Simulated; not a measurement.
# Monolayer SnO, strain -1 %: surface electronic structure, part 3 of 3

Aim: the bands that angle-resolved photoemission would see on monolayer SnO, strain -1 %, and the vacuum level. Spin–orbit coupling is left out of the bands unless a step names it.

DFT, PBEsol, plane-wave PAW, scalar-relativistic; PAW set soft_1.

So far, gap on the k-mesh (eV): step 2 (relaxing the atoms) 2.57.

## (3) Layer-resolved bands, DOS and potential (continued)

Sums over each group's atoms; left-over states aren't shared out by site. Site centres, by row:

```
  group  element  shell  occupied states  centre of occupied part (eV)  centre up to the window's top (eV)
layer 1       Sn     5s            1.653                        -4.981                              -3.731
layer 1       Sn     5p            1.537                        -5.121                               1.218
layer 1       Sn     4d            9.994                        -20.11                               -20.1
layer 2        O     2s            3.549                         -16.7                              -14.79
layer 2        O     2p            9.947                        -3.663                              -2.784
layer 3       Sn     5s            1.653                        -4.981                              -3.732
layer 3       Sn     5p            1.537                        -5.121                               1.218
layer 3       Sn     4d            9.994                        -20.11                               -20.1
```

The spectra weight each projected shell by its atomic cross section (Dirac–Hartree–Slater) and angular factor, for linear light with the analyser at 0° from the polarisation. Broadening, on top of any smearing of the DOS itself: a Gaussian of 0.15 eV and a Lorentzian of 0.2 eV plus 0.05 times the binding energy (full widths), Fermi edge at 300 K. Each atom is damped by exp[−depth/(λ cos θ)], θ = 0° from the normal, λ from the universal curve. Curves are cut 10 eV under the photon energy, above any shell that the free atom's threshold puts out of reach, or at the lower edge of the window: 11.2 eV at 21.2 eV, 22.5 eV at 60 eV, 22.5 eV at 150 eV, 22.5 eV at 1486.7 eV and 22.5 eV at 8047.8 eV. Dipole terms alone, which is rough above 3 keV; no background, satellites or final-state effects.

How the area divides among the shells (%):

```
shell  21.2 eV  60 eV  150 eV  1486.7 eV  8047.8 eV
Sn 5s      0.0    0.3     4.6        3.3       24.4
Sn 5p      8.9    0.1     0.8        1.7        6.0
Sn 4d      0.0   82.3     3.8       89.3       61.4
 O 2s      0.0    2.8    35.6        5.3        8.0
 O 2p     91.1   14.5    55.2        0.5        0.1
```

Regions along c: top from 9.8 to 14.1 Å, middle from 8.3 to 9.5 Å.

States with weight above 0.08 nearest the zero at S of the zone, within the window kept, -6.7 to 6.4 eV (levels that the program groups as degenerate share a row):

```
E (eV)  weight, total  weight, top  weight, middle
 -4.06           1.00         0.12            0.61
 -4.06           1.00         0.13            0.61
 -3.34           1.00         0.05            0.82
 -3.34           1.00         0.05            0.82
 -0.65           1.00         0.05            0.32
 -0.65           1.00         0.59            0.32
  2.98           1.00         0.12            0.20
  2.98           1.00         0.64            0.20
  5.87           1.00         0.10            0.45
  5.87           1.00         0.36            0.45
```

States with weight above 0.08 nearest the zero at Γ of the zone, within the window kept, -6.7 to 6.4 eV (levels that the program groups as degenerate share a row):

```
E (eV)  weight, total  weight, top  weight, middle
 -5.11           1.00         0.06            0.80
 -4.79           1.00         0.07            0.78
 -3.90           1.00         0.40            0.15
 -2.65           1.00         0.04            0.86
 -2.20           1.00         0.08            0.66
 -0.76           1.00         0.02            0.90
 -0.22           1.00         0.29            0.35
  2.94           1.00         0.25            0.40
  3.25           1.00         0.18            0.52
  5.24           1.00         0.12            0.05
```

States with weight above 0.08 nearest the zero at N of the zone, within the window kept, -6.7 to 6.4 eV (levels that the program groups as degenerate share a row):

```
E (eV)  weight, total  weight, top  weight, middle
 -4.50           1.00         0.16            0.49
 -3.83           1.00         0.14            0.52
 -1.62           1.00         0.02            0.92
 -1.14           1.00         0.38            0.20
 -0.48           1.00         0.39            0.20
 -0.34           1.00         0.01            0.93
  2.86           1.00         0.43            0.09
  3.13           1.00         0.40            0.14
  4.96           1.00         0.38            0.20
  5.41           1.00         0.38            0.20
```

States with weight above 0.08 nearest the zero at P of the zone, within the window kept, -6.7 to 6.4 eV (levels that the program groups as degenerate share a row):

```
E (eV)  weight, total  weight, top  weight, middle
 -4.50           1.00         0.16            0.49
 -3.83           1.00         0.14            0.52
 -1.62           1.00         0.02            0.92
 -1.14           1.00         0.38            0.20
 -0.48           1.00         0.39            0.20
 -0.34           1.00         0.01            0.93
  2.86           1.00         0.43            0.09
  3.13           1.00         0.40            0.14
  4.96           1.00         0.38            0.20
  5.41           1.00         0.38            0.20
```

The largest force component on a free atom is 0.028 eV/Å, so the atoms are at rest for these settings too.

## (4) Results

```yaml
ionisation_potential: 5.40 eV
electron_affinity_kohn_sham: 2.91 eV
```

The valence top of monolayer SnO, strain -1 % lies 5.40 eV below the vacuum and the lowest empty level 2.91 eV. The gap on the path is indirect, between two points on the line from P to Γ. At 21.2 eV the valence spectrum has its highest listed peaks within 10.8 eV at 0.6 eV (O 2p), 2.4 eV (O 2p), 3.6 eV (O 2p), 4.1 eV (O 2p) and 4.7 eV (O 2p). At 1486.7 eV the valence spectrum has its highest listed peaks within 13 eV at 0.2 eV (Sn 5s), 1.2 eV (Sn 5s), 4.1 eV (mixed, Sn 5s leading), 4.7 eV (mixed, Sn 5s leading) and 7.1 eV (Sn 5s), and the deeper Sn 4d line at 20.2 eV is higher still (without the spin–orbit splitting that a measurement shows). The shell named is the one with most of the intensity, cross sections included, not always the one with most states there. In the main run, from 1486.7 eV towards hard X-rays the Sn 5s share grows by 21 points, as its cross section falls more slowly with photon energy than those of the shells it gains on. The strain counts from the parent's lattice, not from this functional's own. Where the k-mesh misses a band edge that the path finds, ionisation potential and affinity are moved to the path's edges (step: bands). Semilocal functionals put filled localised shells such as Sn 4d too near the top of the filled states. Spin–orbit coupling is left out, which matters for the heavy atoms here. The affinity uses the Kohn–Sham gap, which is too small, so the true affinity is lower and the true ionisation potential usually higher.

Measured cost of the runs behind these results (SnO, 4 atoms, cutoff 420 eV), all on 4 threads of Arm Neoverse V2, shared host:

| run | level | k-mesh | wall time |
| --- | --- | --- | --- |
| relaxation of atoms | PBEsol+D3(BJ) | 6×6×1 | 7.6 s |
| SCF, states at listed k-points and DOS | PBEsol | 8×8×1 | 9.6 s |

[Logs are printed without paths, hosts, clocks, repeated set-up lines and the standing remarks that a program may print on its own settings, such as how far it seeks lower states.]

[Hosts, paths, dates, database ids (printed as entryN), source tags and the programs' standing remarks are cut or masked in the printed files.]

[Maps of the electrostatic potential energy from the program leave out the sawtooth potential of an applied field or a dipole correction, so their vacuum need not be flat; work functions include it.]
